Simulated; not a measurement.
# The self-interstitial N_i (4-fold void) in GaN (F-43m) at charge +1, part 2 of 2

Wanted: the geometry of N_i (4-fold void) at charge +1 in GaN (F-43m), and the states that it brings. We take a cell of 54 host atoms with 1 N put in.

Plane-wave PAW DFT, r2SCAN and HSE06; relaxation and single points of a defect supercell at fixed charge in a uniform background.

So far. Step 2 (Relaxing the atoms, r2SCAN): Among the atoms that came to bonding distance: N14–N55 1.27 Å (from 1.95).

### 3. Single point on the relaxed structure

Level of this step: plane-wave PAW DFT, r2SCAN; single point of a supercell at fixed charge in a uniform background; PAW set soft_1.

This run also reports how far each state near the gap is spread, and the spin density at the nuclei.

qp1_M2.semi/input.yaml reads:

```yaml
crystal:
  checkpoint: "../qp1_M2.relax.run"
  host: checkpoint
total_charge: 1
basis:
  ecutwfc: 500
  xc_grid: 2
hamiltonian:
  xc: r2scan
  pseudopotentials: { kind: paw, paw: { folder: soft_1 } }
kpoints:
  mp_grid: { grid: [2, 2, 2], shift: [0.5, 0.5, 0.5] }
magnetization:
  spin_polarized: true
  initial_magnetization: 2
  spin_locking: { lock_magnetization: hard }
scf:
  occupations: { method: fixed }
  max_iter: 60
output:
  forces: true
  charged_corrections:
    epsilon: 6.0
    static_epsilon: 10.56
    defect_position: [0.166667, 0.833333, 0.833333]
  eigenvalues: true
  eigenstates: { localisation: true }
  efg: {}
checkpoint:
  read: "../qp1_M2.relax.run"
  write: "../qp1_M2.semi.run"
  compress: false
  write_wavefunctions: false
  write_every: 100000
```

The run is started by

```console
$ dft run input.yaml --threads 32 --pin off --max-ram 84787MiB --backend cuda --events-out ev --progress --plain --runs-dir out --max-vram 78GiB
```

Numbers of over 12 decimals in the logs are rounded to 6 here.

What it wrote:

```text
[...]
Warning: at least one further symmetry operation maps every atom of the structure, as the run holds it, onto an atom to within 2.16e-5 (fractional), and is not used: no operation is sought that the atoms, as the run holds them, miss by more than 2.00e-5, [...]
[...]
crystal.checkpoint: the structure is that of <dir>, a `relax` run, at its step 13: its result, under r2scan at a charge of 1 e; 55 atoms read, 0 with a starting moment; crystal.structure_sha256 for this input is
[...]
device memory: the entry about to start is reckoned to put 18.5 GiB on a device that reports 182.5 GiB free (of which the cap on the GPU budget leaves the run 78.0 GiB)
GPU FFT provider: cuFFT
GPU libraries: cuBLAS 13.8.1, cuFFT 12.4.0, cuSOLVER 12.3.2
GPU matrix products: emulated (plane waves: as basis.precision tells), large ones in fixed point in workspaces of 1.00 GiB
Crystal: 55 atoms, lattice volume = 614.353 Å³
Basis set: ecut = 500 eV, 15593 PW (Γ), exchange–correlation on 144×144×144 points (8 copies of the dense FFT grid, shifted against one another)
Bands: 301, of which v1, the nominal top of the filled ones, is band 245 counted from 1 (244 counted from 0)
Symmetry: 1 space group operations
[...]
k-points: 4 of 8 (time reversal used)
[...]
Stability of the state it starts from, as read at its close in the collinear treatment: not read, because the mixer in use, unlike msr1, does not test its closes by its own steps (another_mixer); its run was given moments
Starting moments: Σ|m| = 2 μB on 55 of 55 sites; this step starts from the density that it was given
[...]
GPU buffer pool allocated for 373248 grid points (all kernels)
GPU transforms: local potential and band sums: pruned to the plane-wave sphere, on 72×72×72
[...]
SCF iter   1: F=—  HF=-113153.256714 eV  |Δ(HF+E_count)|=         —  Δρ=1.22e-6 (↑1.09e-6 ↓1.22e-6)  dr2=2.79e-8  dr2_τ=2.34e-10  dr2_m=1.91e-10  M=2.000 μB ∫|m|=2.149 μB  Hψ=5958
[...]
SCF iter   2: F=-113153.256714 eV  HF=-113153.256714 eV  |Δ(HF+E_count)|=   1.40e-8  Δρ=8.61e-7 (↑8.36e-7 ↓8.61e-7)  dr2=1.59e-8  dr2_τ=1.16e-10  dr2_m=1.10e-11  M=2.000 μB ∫|m|=2.149 μB  Hψ=5479
SCF 1 converged in 2 iterations: F = -113153.256714 eV  dr2 = 1.59e-8
[...]
this state was not tested for a lower state beside it, because the mixer in use, unlike msr1, does not test its closes by its own steps (another_mixer; see scf.mixing.algorithm and scf.lower_state_search)
SCF converged after 2 iterations
Magnetization: 2.0000 μB (246.0000 up, 244.0000 down)
Absolute magnetization: 2.1505 μB (∫|ρ↑−ρ↓|, with the PAW one-centre terms)
[...]
Per-site moments (μB) at R_I (Å): [(0.014037, 0.783705), (0.029623, 0.783806), (-0.000108574, 0.800006), [... 6 left out ...]
Free energy (F): -113153.256714 eV
[...]
Internal energy: -113153.256714 eV  (E = F + TS)
E sigma→0 (E₀):  -113153.256714 eV
Fermi energy:    10.040353 (↑ 10.040353, ↓ 9.475340) eV
[...]
--- Forces (eV/Å), atoms counted from 1 ---
  atom   1  Ga    -0.00199449     0.00256689    -0.00284979
  atom   2  N      0.00042873    -0.00012802     0.00094431
  [... 2 atoms left out ...]
  atom   5  Ga    -0.00027641    -0.00029150    -0.00014409
  atom   6  N      0.00004658     0.00014914     0.00061796
  [... 49 more lines of this table ...]
  max |Σ_I F_I| component: 1.28e-3 eV/Å
--- PAW observables at the nuclei: V_zz in 10²¹ V/m², potentials from the cell's mean, atoms counted from 1 ---
  atom   1  Ga V_zz =   +10.730418   η = 0.1892   by run symmetry: allowed
            electrostatic potential = -4135.156692 V   contact ρ = 191347.908813 e/Å³   contact ρ_s (e/Å³): all electrons +0.762764, valence +0.740654
  [...]
--- Charged-cell corrections in eV (Makov–Payne, q = +1.000 e, ε = 6.000 of the electrons, 10.560 with the ions) ---
[...]
E_corr1          = +0.407697  (monopole, q²α_M/2εL)
  F Makov-Payne    = n/a  (the rows are of the electrons' constant alone; dft place-levels tells what screens the charge)
[...]
--- Band table (eV; the first three rows and the last of 8) ---
[...]
```

Elapsed: 4.9 s, on 1 × NVIDIA GB200 with 32 threads of Arm Neoverse V2, shared host; peak memory 2.8 GiB; 75 s of CPU time.

States next to the filling edge at the first k-point, on the run's own zero (eigenstates.tsv). The participation number counts the atoms that a state is spread over, of 55; bands count from 0.

| spin | band | energy (eV) | occupation | participation | largest share on | share |
| --- | --- | --- | --- | --- | --- | --- |
| down | 238 | 8.803 | 1.00 | 35.5 | N22 | 0.05 |
| down | 239 | 8.812 | 1.00 | 32.3 | N10 | 0.05 |
| down | 240 | 9.002 | 1.00 | 35.1 | N48 | 0.04 |
| down | 241 | 9.021 | 1.00 | 36.0 | N22 | 0.04 |
| down | 242 | 9.473 | 1.00 | 32.4 | N24 | 0.04 |
| down | 243 | 9.475 | 1.00 | 32.8 | N30 | 0.04 |
| down | 244 | 11.729 | 0.00 | 3.4 | N55 | 0.50 |
| down | 245 | 11.753 | 0.00 | 3.4 | N14 | 0.50 |
| down | 246 | 12.442 | 0.00 | 53.1 | N48 | 0.02 |
| down | 247 | 13.914 | 0.00 | 44.5 | Ga13 | 0.06 |
| down | 248 | 14.089 | 0.00 | 44.2 | Ga15 | 0.06 |
| up | 240 | 8.957 | 1.00 | 34.5 | N28 | 0.05 |
| up | 241 | 8.991 | 1.00 | 35.9 | N22 | 0.04 |
| up | 242 | 9.439 | 1.00 | 32.7 | N46 | 0.05 |
| up | 243 | 9.453 | 1.00 | 32.7 | N30 | 0.05 |
| up | 244 | 9.721 | 1.00 | 4.9 | N55 | 0.38 |
| up | 245 | 9.787 | 1.00 | 5.6 | N14 | 0.34 |
| up | 246 | 12.420 | 0.00 | 53.1 | N48 | 0.02 |
| up | 247 | 13.886 | 0.00 | 44.1 | Ga13 | 0.06 |
| up | 248 | 14.066 | 0.00 | 44.5 | Ga15 | 0.06 |
| up | 249 | 14.134 | 0.00 | 39.2 | Ga1 | 0.05 |
| up | 250 | 14.268 | 0.00 | 49.2 | N44 | 0.04 |

Under r2SCAN at the first k-point of a 2×2×2 shifted mesh, the highest filled state is spin up, spread over 6 of 55 atoms, and the lowest empty one, 1.94 eV above it, is spin down, spread over 3 of 55 atoms.

The largest moments in the atoms' spheres: N55 0.38, N14 0.38, N50 0.03, N8 0.03, N2 0.03, N32 0.03 μB.

Contact couplings A = (2/3) μ0 ge μB gN μN ρs / (2S h), for each element's most abundant magnetic isotope:

| atom | isotope | distance from the centre (Å) | contact spin density (e/Å³) | A (MHz) |
| --- | --- | --- | --- | --- |
| Ga15 | 69Ga | 4.15 | 0.776 | 61.9 |
| Ga31 | 69Ga | 2.39 | 0.763 | 60.8 |
| Ga1 | 69Ga | 2.39 | 0.763 | 60.8 |
| Ga13 | 69Ga | 2.45 | 0.757 | 60.4 |
| N55 | 14N | 1.63 | 0.860 | 20.6 |
| N14 | 14N | 2.34 | 0.859 | 20.6 |
| Ga11 | 69Ga | 3.91 | 0.164 | 13.0 |
| Ga53 | 69Ga | 3.91 | 0.164 | 13.0 |
| Ga7 | 69Ga | 5.02 | 0.149 | 11.9 |
| Ga49 | 69Ga | 5.02 | 0.149 | 11.9 |

### 4. Levels and charges at this geometry, HSE06

Exact exchange opens the gap and lessens the self-interaction that spreads bound carriers; this run is a single point, since a relaxation would cost many times more. This run also reports how far each state near the gap is spread, and the spin density at the nuclei.

qp1_M2.hybm/input.yaml, as its differences from qp1_M2.semi/input.yaml of step 3:

```diff
@@ -5,6 +5,6 @@
 basis:
-  ecutwfc: 500
+  ecutwfc: 420
   xc_grid: 2
 hamiltonian:
-  xc: r2scan
+  xc: hse06
   pseudopotentials: { kind: paw, paw: { folder: soft_1 } }
@@ -29,4 +29,3 @@
 checkpoint:
-  read: "../qp1_M2.relax.run"
-  write: "../qp1_M2.semi.run"
+  write: "../qp1_M2.hybm.run"
   compress: false
```

What it wrote:

```text
[...]
davidson cushion auto → on  (no smearing: the cushion is to keep the highest requested band from converging to the state above it; pin scf.eigensolver.cushion to override)
[...]
Crystal: 55 atoms, lattice volume = 614.353 Å³
Basis set: ecut = 420 eV, 12039 PW (Γ), exchange–correlation on 128×128×128 points (8 copies of the dense FFT grid, shifted against one another)
Bands: 301, of which v1, the nominal top of the filled ones, is band 245 counted from 1 (244 counted from 0)
Symmetry: 1 space group operations
[...]
k-points: 4 of 8 (time reversal used)
[...]
Starting moments: Σ|m| = 2 μB on 2 of 55 sites
[...]
iter 1 solved again at ethr=1.70e-2 eV; its pass at ethr=1.00e-1 eV (dr2=8.31e1 eV) is discarded
[...]
Per-site moments (μB) at R_I (Å): [(0.013283, 0.783705), (0.025867, 0.783806), (-0.000100604, 0.800006), [... 6 left out ...]
Free energy (F): -112936.505526 eV
Frozen-core exchange: fock
[...]
Internal energy: -112936.505526 eV  (E = F + TS)
E sigma→0 (E₀):  -112936.505526 eV
Fermi energy:    9.316200 (↑ 9.316200, ↓ 8.915719) eV
[...]
--- Forces (eV/Å), atoms counted from 1 ---
  atom   1  Ga     0.06438088    -0.06239810     0.03670944
  atom   2  N     -0.02177988    -0.02972024    -0.01985106
  [... 2 atoms left out ...]
  atom   5  Ga    -0.00352794    -0.01479508     0.01044385
  atom   6  N      0.02823837     0.02187799    -0.01965427
  [... 49 more lines of this table ...]
  max |Σ_I F_I| component: 4.88e-5 eV/Å
[...]
atom   1  Ga V_zz =   +11.248728   η = 0.1871   by run symmetry: allowed
[...]
E_corr1          = +0.407697  (monopole, q²α_M/2εL)
[...]
--- Band table (eV; the first three rows and the last of 8) ---
[...]
[key lines of the parts left out:]
Magnetization: 2.0000 μB (246.0000 up, 244.0000 down)
```

Elapsed: 29 s, on 1 × NVIDIA GB200 with 32 threads; peak memory 4.2 GiB.

Under HSE06 at a 2×2×2 shifted mesh the largest force component on this structure is 0.71 eV/Å, so it isn't at rest in these settings.

Under HSE06 at the first k-point of a 2×2×2 shifted mesh, the highest filled state is spin up, spread over 8 of 55 atoms, and the lowest empty one, 3.04 eV above it, is spin down, spread over 3 of 55 atoms.

The largest moments in the atoms' spheres: N55 0.38, N14 0.38, N50 0.03, N8 0.03, N2 0.03, N32 0.03 μB.

Isotropic hyperfine couplings from the contact spin densities (Fermi contact term with core polarisation, no dipolar part), the largest:

| atom | isotope | distance from the centre (Å) | contact spin density (e/Å³) | A (MHz) |
| --- | --- | --- | --- | --- |
| Ga15 | 69Ga | 4.15 | 0.657 | 52.3 |
| Ga31 | 69Ga | 2.39 | 0.647 | 51.6 |
| Ga1 | 69Ga | 2.39 | 0.647 | 51.6 |
| Ga13 | 69Ga | 2.45 | 0.642 | 51.2 |
| N55 | 14N | 1.63 | 0.619 | 14.8 |

From the caveats of place-levels on the HSE06 run of this state at a 2×2×2 shifted mesh, each cut to its opening words:

- charge +1 (2 μB): how wide its charge is, is not read beside other atoms or cores, and a band state would take no correction
- charge +1 (2 μB): its alignment with the host at atomic sites is doubtful: the mean over the far sites moves by -0.0629 eV from their farther parts to their nearer, more than [...]
- charge +1 (2 μB): it set out from the moments of a save, which an earlier run chose
- charge +1 (2 μB): flagged: stability check not made

### 5. Results

* charge: +1
* total moment: 2.00 μB, locked in the input
* energy gained in the first finished relaxation of this state as set up: 7.26 eV, from the start as set up
* largest displacement from the places given at the start (r2SCAN): 1.63 Å
* neighbours of N55 (r2SCAN): N 1.27, Ga 1.92, Ga 1.92, Ga 2.66, Ga 2.66, N 2.83, N 2.83, N 2.83, N 2.83 Å
* correction by place-levels, image charge and alignment (HSE06): 0.35 eV
* highest filled state at the first k-point (r2SCAN, 2×2×2 shifted mesh): spin up, spread over 6 of 55 atoms
* lowest empty state at the first k-point (r2SCAN, 2×2×2 shifted mesh): 1.94 eV above it, spin down, spread over 3 of 55 atoms
* largest moment in an atom's sphere (r2SCAN, 2×2×2 shifted mesh): 0.38 μB on N55, 1.6 Å from the centre; 1 other comes within a tenth of that
* largest contact hyperfine coupling (r2SCAN, 2×2×2 shifted mesh): 62 MHz (69Ga, Ga15)
* highest filled state at the first k-point (HSE06, 2×2×2 shifted mesh): spin up, spread over 8 of 55 atoms
* lowest empty state at the first k-point (HSE06, 2×2×2 shifted mesh): 3.04 eV above it, spin down, spread over 3 of 55 atoms
* largest moment in an atom's sphere (HSE06, 2×2×2 shifted mesh): 0.38 μB on N55, 1.6 Å from the centre; 1 other comes within a tenth of that

At charge +1 the cell relaxes by 7.26 eV from its start (a figure that depends in part on that start) in its first finished relaxation; after the last one (r2SCAN) atoms stand up to 1.63 Å from the places given at the start; at the first k-point (r2SCAN, 2×2×2 shifted mesh) the highest filled state is spread over 6 of 55 atoms and the lowest empty one lies 1.94 eV above it. place-levels (HSE06) holds charge +1 at 2 μB (lowest) and 0 μB (0.94 eV over the lowest), and puts (+1/0) at 2.27 eV above the valence top, with a gap of 3.00 eV. The energy fell by 7.263 eV from the randomly displaced start; against the sites as typed, N55 ends farthest off, by 1.63 Å, once the mean shift is taken out. N55 ends 1.63 Å from where it was put, so the defect's name tells the start alone. What this leaves open (r2SCAN results): r2SCAN makes the gap too small and tends to spread out bound carriers.

[Logs are printed without paths, hosts, clocks, repeated set-up lines and the standing remarks that a program may print on its own settings, such as how far it seeks lower states.]

[Hosts, paths, dates, database ids (printed as entryN), source tags and the programs' standing remarks are cut or masked in the printed files.]

[A defect's name tells the site on which it was built; relaxed atoms can leave that site.]

[For some hosts the program warned that the k-mesh of the response run may be too coarse for force constants and the static dielectric constant; such warnings are not shown here.]
